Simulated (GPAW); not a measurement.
# Dielectric function and optical constants of SnPd3

Aim: the dielectric function of SnPd3, and the optical constants that follow from it.

Method: DFT, revPBE, plane-wave PAW (GPAW data sets), scalar-relativistic, RPA, optical limit, in GPAW 26.7.0.

**1. Starting point**

Symmetry: P4/mmm, No. 123, tetragonal system. Conventional cell: a = 4.070 Å, b = 4.070 Å, c = 3.720 Å, α = 90.00°, β = 90.00°, γ = 90.00°. Nearest to Sn lie 12 Pd at 2.76 to 2.88 Å. Pd has 8 Pd at 2.76 Å and 4 Sn at 2.88 Å nearest. Pd has 4 Sn at 2.76 Å and 8 Pd at 2.76 to 2.88 Å nearest. Farther neighbours are not listed.

Coordinates:

```cif
data_structure
_symmetry_space_group_name_H-M 'P 1'
_symmetry_Int_Tables_number 1
_cell_length_a 4.0700
_cell_length_b 4.0700
_cell_length_c 3.7200
_cell_angle_alpha 90.000
_cell_angle_beta 90.000
_cell_angle_gamma 90.000
_cell_volume 61.62
loop_
_atom_site_label
_atom_site_type_symbol
_atom_site_fract_x
_atom_site_fract_y
_atom_site_fract_z
_atom_site_occupancy
Sn1 Sn 0.00000 0.00000 0.00000 1
Pd2 Pd 0.50000 0.50000 0.00000 1
Pd3 Pd 0.50000 0.00000 0.50000 1
Pd4 Pd 0.00000 0.50000 0.50000 1
```

**2. Ground state**

First the ground state: is it a metal or has it a gap?

This step: DFT, revPBE, plane-wave PAW (GPAW data sets), scalar-relativistic, ground state (GPAW 26.7.0).

Input file gs.py:

```python
from ase import Atoms
from ase.dft.bandgap import bandgap
from gpaw import GPAW, PW, FermiDirac

atoms = Atoms(['Sn', 'Pd', 'Pd', 'Pd'],
              cell=[[4.07000000, 0.00000000, 0.00000000],
                    [0.00000000, 4.07000000, 0.00000000],
                    [0.00000000, 0.00000000, 3.72000000]],
              scaled_positions=[[0.00000000, 0.00000000, 0.00000000],
                                [0.50000000, 0.50000000, 0.00000000],
                                [0.50000000, 0.00000000, 0.50000000],
                                [0.00000000, 0.50000000, 0.50000000]],
              pbc=[True, True, True])
atoms.calc = GPAW(mode=PW(450), xc='revPBE', kpts={'size': (6, 6, 6), 'gamma': True},
                  occupations=FermiDirac(0.05), maxiter=150, txt='gs.txt')
print('energy (eV)', atoms.get_potential_energy())
print('Fermi level (eV)', atoms.calc.get_fermi_level())
print('valence electrons', atoms.calc.get_number_of_electrons())
print('gap (eV)', bandgap(atoms.calc, output=None)[0])
print('direct gap (eV)', bandgap(atoms.calc, direct=True, output=None)[0])
atoms.calc.write('gs.gpw')
```

The run is started by

```
OMP_NUM_THREADS=1 python gs.py
```

Numbers of over 12 decimals in the logs are rounded to 6 here.

Output:

```text
__  _  _
 | _ |_)|_||  |
 |__||  | ||/\| - 26.7.0

Versions:
  Python: 3.12.14
  ASE:    3.29.0
  Numpy:  2.5.5
  Scipy:  1.18.1
  Libxc:  7.0.0

Input parameters:
  mode=PW(ecut=450.000000),
  kpts=MonkhorstPack(size=(6, 6, 6), gamma=True),
  maxiter=150,
  occupations=Occupations(name='fermi-dirac', width=0.05, fixmagmom=False),
  xc=XC(name='revPBE')

Diagonalizing LCAO Hamiltonian
Converting LCAO to pw mode
   .---------.
  /|         |
 * |         |
 | |         |
 |Pd         |
 | .--Pd-----.
 |/    Pd   /
 Sn--------*

Atoms  # Å, Bohr magnetons
|   | symbol |        x |        y |        z |    initial magnetic moments |
| 0 |     Sn | 0.000000 | 0.000000 | 0.000000 | ( 0.0000,  0.0000,  0.0000) |
| 1 |     Pd | 2.035000 | 2.035000 | 0.000000 | ( 0.0000,  0.0000,  0.0000) |
| 2 |     Pd | 2.035000 | 0.000000 | 1.860000 | ( 0.0000,  0.0000,  0.0000) |
| 3 |     Pd | 0.000000 | 2.035000 | 1.860000 | ( 0.0000,  0.0000,  0.0000) |

Unit cell  # Å
| periodic |        x |        y |        z |  lengths |    angles |
|      yes | 4.070000 | 0.000000 | 0.000000 | 4.070000 | 90.000000 |
|      yes | 0.000000 | 4.070000 | 0.000000 | 4.070000 | 90.000000 |
|      yes | 0.000000 | 0.000000 | 3.720000 | 3.720000 | 90.000000 |

Number of symmetries: 16
Symmetry operations  # r_c * U_cc + t_c -> r_c
|    | kind |            matrix            |
|  0 |  E   |  1, 0, 0,  0, 1, 0,  0, 0, 1 |
|  1 |  σ   |  1, 0, 0,  0, 1, 0,  0, 0,-1 |
|  2 |  σ   |  1, 0, 0,  0,-1, 0,  0, 0, 1 |
|  3 |  C2  |  1, 0, 0,  0,-1, 0,  0, 0,-1 |
|  4 |  σ   |  0, 1, 0,  1, 0, 0,  0, 0, 1 |
|  5 |  C2  |  0, 1, 0,  1, 0, 0,  0, 0,-1 |
|  6 |  C4  |  0, 1, 0, -1, 0, 0,  0, 0, 1 |
|  7 |  S4  |  0, 1, 0, -1, 0, 0,  0, 0,-1 |
|  8 |  C4  |  0,-1, 0,  1, 0, 0,  0, 0, 1 |
|  9 |  S4  |  0,-1, 0,  1, 0, 0,  0, 0,-1 |
| 10 |  σ   |  0,-1, 0, -1, 0, 0,  0, 0, 1 |
| 11 |  C2  |  0,-1, 0, -1, 0, 0,  0, 0,-1 |
| 12 |  σ   | -1, 0, 0,  0, 1, 0,  0, 0, 1 |
| 13 |  C2  | -1, 0, 0,  0, 1, 0,  0, 0,-1 |
| 14 |  C2  | -1, 0, 0,  0,-1, 0,  0, 0, 1 |
| 15 |  i   | -1, 0, 0,  0,-1, 0,  0, 0,-1 |

BZ-sampling:
  Number of BZ points: 216
  Number of IBZ points: 40

  Monkhorst-Pack size: [6, 6, 6]
  Monkhorst-Pack shift: [0.083333, 0.083333, 0.083333]

K-points  # in reciprocal-cell coordinates
|     |                                coordinates |     weight |
|   0 | (  0.00000000,   0.00000000,   0.00000000) | 0.00462963 |
|   1 | (  0.00000000,   0.00000000,   0.16666667) | 0.00925926 |
|   2 | (  0.00000000,   0.00000000,   0.33333333) | 0.00925926 |
|   3 | (  0.00000000,   0.00000000,   0.50000000) | 0.00462963 |
|   4 | (  0.16666667,   0.00000000,   0.00000000) | 0.01851852 |
|   5 | (  0.16666667,   0.00000000,   0.16666667) | 0.03703704 |
|   6 | (  0.16666667,   0.00000000,   0.33333333) | 0.03703704 |
|   7 | (  0.16666667,   0.00000000,   0.50000000) | 0.01851852 |
|   8 | (  0.16666667,   0.16666667,   0.00000000) | 0.01851852 |
|   9 | (  0.16666667,   0.16666667,   0.16666667) | 0.03703704 |
| ... |                                            |            |
|  39 | (  0.50000000,   0.50000000,   0.50000000) | 0.00462963 |

Plane wave coefficients: 1352
Cutoff: 450.000000 eV

Spin-components: 1 (collinear spins)
Bands:           42
Projectors:      24
Spin-degeneracy: 2
Datatype:        complex128

Parallelization:
  kpt:    1
  domain: 1
  band:   1

Density:
  Valence electrons: 62.0
  Components: 1
  Grid points: [20 20 20]
  Charge: 0.0  # |e|

Potential:
  Grid points: [20 20 20]

species:
  Sn:
    name:    Tin
    id:
    Z:       50.0
    valence: 14
    core:    36
    charge:  0.0  # [|e|]
    compensation charges:
      type: gauss
      rc: 0.38  # [Å]
      lmax: 2
    cutoffs:
      filter: 2.23  # [Å]
      core: 2.35  # [Å]
    projectors
    | kind |    occ | energy [eV] | rcut [Å] |
    |   5s |  2.000 |     -10.469 |    1.201 |
    |   5p |  2.000 |      -3.642 |    1.270 |
    |   4d | 10.000 |     -25.826 |    1.185 |
    |    s |        |      16.742 |    1.201 |
    |    p |        |      23.569 |    1.270 |
    |    d |        |       1.385 |    1.185 |

    Using partial waves for Sn as LCAO basis

  Pd:
    name:    Palladium
    id:
    Z:       46.0
    valence: 16
    core:    30
    charge:  0.0  # [|e|]
    compensation charges:
      type: gauss
      rc: 0.38  # [Å]
      lmax: 2
    cutoffs:
      filter: 2.38  # [Å]
      core: 2.28  # [Å]
    projectors
    | kind |    occ | energy [eV] | rcut [Å] |
    |   5s |  0.000 |      -3.197 |    1.228 |
    |   4p |  6.000 |     -51.116 |    1.360 |
    |   5p |  0.000 |      -0.334 |    1.360 |
    |   4d | 10.000 |      -3.956 |    1.228 |
    |    s |        |      24.014 |    1.228 |
    |    d |        |      23.256 |    1.228 |

    Using partial waves for Pd as LCAO basis

Reference energy: -579717.585818  # eV

eigensolver:
  PPCG
  Converge bands: occupied
  niter=2

density mixing:
  MSR1-Mixer
  Pratt-step length: 0.05
  Maximum mixing coefficient: 0.75
  Old densities: 10
  SVD Regularization: 0.005
  Good broyden scale: 1.0
  Trust region scale: 1.0
  Backstep threshold: 4.0
  History deletion threshold: 6.0
  Fourier metric: weight=20.0, sigma=0.015

occupation numbers:
  Fermi-Dirac:
    width: 0.0500  # eV

poisson solver:
  ecut: 3600.000000  # eV

xc functional:
  name: revPBE with 2 nearest neighbor stencil

convergence criteria:
- Maximum [total energy] change in last 3 cyles: 0.0005 eV / valence electron
- Maximum integral of absolute [dens]ity change: 0.0001 electrons / valence electron
- Maximum integral of absolute [eigenst]ate change: 4e-08 eV^2 / valence electron
maximum number of iterations: 150

SCF iterations
|iter     |      energy | eigst |  dens |
|iter:   1||  -18.927280 | +0.47 |       |
|iter:   2||  -18.114353 | -1.43 | -1.06 |
|iter:   3||  -18.867798 | -0.13 | -1.08 |
|iter:   4||  -15.518398 | -0.95 | -1.12 |
|iter:   5||  -15.423725 | -1.98 | -1.88 |
|iter:   6||  -15.404727 | -3.05 | -2.22 |
|iter:   7||  -15.403526c| -3.80 | -2.61 |
|iter:   8||  -15.403585c| -4.51 | -3.17 |
|iter:   9||  -15.403588c| -5.51 | -3.92 |
|iter:  10||  -15.403592c| -6.25 | -4.15c|
|iter:  11||  -15.403592c| -7.00 | -5.06c|
|iter:  12||  -15.403593c| -7.46c| -5.10c|

Converged in 12 steps
SCF loop duration: 40.309 s (3.359 s/step)
Energy contributions relative to reference atoms: (reference = -579717.585818)

Energy contributions:
  Kinetic:          20.090786
  Coulomb:         -29.026750
  Zero:             -0.376341
  External:          0.000000
  Xc:               -6.086253
  Entropy:          -0.010068
  Spinorbit:         0.000000
  ----------------------------
  Free energy:     -15.408627
  Extrapolated:    -15.403593

dipole moment: (-25.620273, -25.620273, -23.409341)  # |e|*Ang

Fermi level: 10.807
Eigenvalues  # (at kpt = [0.000, 0.000, 0.000])
| band index |      eig [eV] | occ [0-2] |
|          0 |       -39.511 |     2.000 |
|        ... |               |           |
|         22 |         8.361 |     2.000 |
|         23 |         8.821 |     2.000 |
|         24 |         9.286 |     2.000 |
|         25 |         9.890 |     2.000 |
|         26 |         9.991 |     2.000 |
|         27 |         9.991 |     2.000 |
|         28 |        10.113 |     2.000 |
|         29 |        10.233 |     2.000 |
|         30 |        10.820 |     0.876 |
|         31 |        10.820 |     0.876 |
|         32 |        11.477 |     0.000 |
|         33 |        15.002 |     0.000 |
|         34 |        17.671 |     0.000 |
|         35 |        19.188 |     0.000 |
|         36 |        19.602 |     0.000 |
|         37 |        19.602 |     0.000 |
|        ... |               |           |
|         41 |        27.632 |     0.000 |

No gap
No difference between direct/indirect transitions

--- standard output ---
energy (eV) -15.403593
Fermi level (eV) 10.807459
valence electrons 62.0
gap (eV) 0.0
direct gap (eV) 0.0
```

The job ended after 44 s (1 thread of Arm Neoverse V1, shared host; peak memory 0.19 GiB).

Read-outs, printed or worked out from the files:

* energy: -15.40 eV
* Fermi energy: 10.81 eV
* electrons: 62

There are states at the Fermi level within the smearing, so the occupations stay smeared and the carriers get a Drude term.

**3. Bands for the response**

The response needs many more empty bands than the density does.

This step: DFT, revPBE, plane-wave PAW (GPAW data sets), scalar-relativistic, bands at fixed density (GPAW 26.7.0).

Input file nscf.py:

```python
from ase.dft.bandgap import bandgap
from gpaw import GPAW, FermiDirac

calc = GPAW('gs.gpw').fixed_density(kpts={'size': (8, 8, 10), 'gamma': True}, nbands=68, convergence={'bands': 62},
                                    occupations=FermiDirac(0.05), txt='nscf.txt')
print('gap (eV)', bandgap(calc, output=None)[0])
print('direct gap (eV)', bandgap(calc, direct=True, output=None)[0])
print('top band over the Fermi level (eV)', min(calc.get_eigenvalues(kpt=k)[61] for k in range(len(calc.get_ibz_k_points()))) - calc.get_fermi_level())
calc.write('full.gpw', mode='all')
```

The run is started by

```
OMP_NUM_THREADS=1 python nscf.py
```

Output:

```text
Diagonalizing LCAO Hamiltonian
Converting LCAO to pw mode
convergence criteria:
- Maximum integral of absolute [eigenst]ate change: 4e-08 eV^2 / valence electron
maximum number of iterations: 150

SCF iterations
|iter     |      energy | eigst |  dens |
|iter:   1||             | +2.90 |       |
|iter:   2||             | +1.61 |       |
|iter:   3||             | +0.49 |       |
|iter:   4||             | -0.31 |       |
|iter:   5||             | -0.88 |       |
|iter:   6||             | -1.33 |       |
|iter:   7||             | -1.73 |       |
|iter:   8||             | -2.00 |       |
|iter:   9||             | -2.27 |       |
|iter:  10||             | -2.42 |       |
[... 35 further cycles ...]
|iter:  46||             | -6.55 |       |
|iter:  47||             | -6.60 |       |
|iter:  48||             | -6.57 |       |
|iter:  49||             | -6.63 |       |
|iter:  50||             | -6.67 |       |
|iter:  51||             | -6.77 |       |
|iter:  52||             | -6.87 |       |
|iter:  53||             | -7.05 |       |
|iter:  54||             | -7.21 |       |
|iter:  55||             | -7.44c|       |
SCF steps: 55
  __  _  _
 | _ |_)|_||  |
 |__||  | ||/\| - 26.7.0

Versions:
  Python: 3.12.14
  ASE:    3.29.0
  Numpy:  2.5.5
  Scipy:  1.18.1
  Libxc:  7.0.0

Input parameters:
  mode=PW(ecut=450.000000),
  convergence={'bands': 62},
  gpts=array([20, 20, 20]),
  kpts=MonkhorstPack(size=(8, 8, 10), gamma=True),
  maxiter=150,
  nbands=68,
  occupations=Occupations(name='fermi-dirac', width=0.05, fixmagmom=False),
  parallel={},
  xc=XC(name='revPBE')

--- standard output ---
gap (eV) 0.0
direct gap (eV) 0.0
top band over the Fermi level (eV) 29.454891
```

Run time: 8.9 min. Hardware: 1 thread; peak memory 0.32 GiB.

[end of part 1 of 2]

[Machine, clock and banner lines and Python warnings are left out of the logs.]

[Logs are printed without paths, hosts, clocks, repeated set-up lines and the standing remarks that a program may print on its own settings, such as how far it seeks lower states.]

[Hosts, paths, dates, database ids (printed as entryN), source tags and the programs' standing remarks are cut or masked in the printed files.]
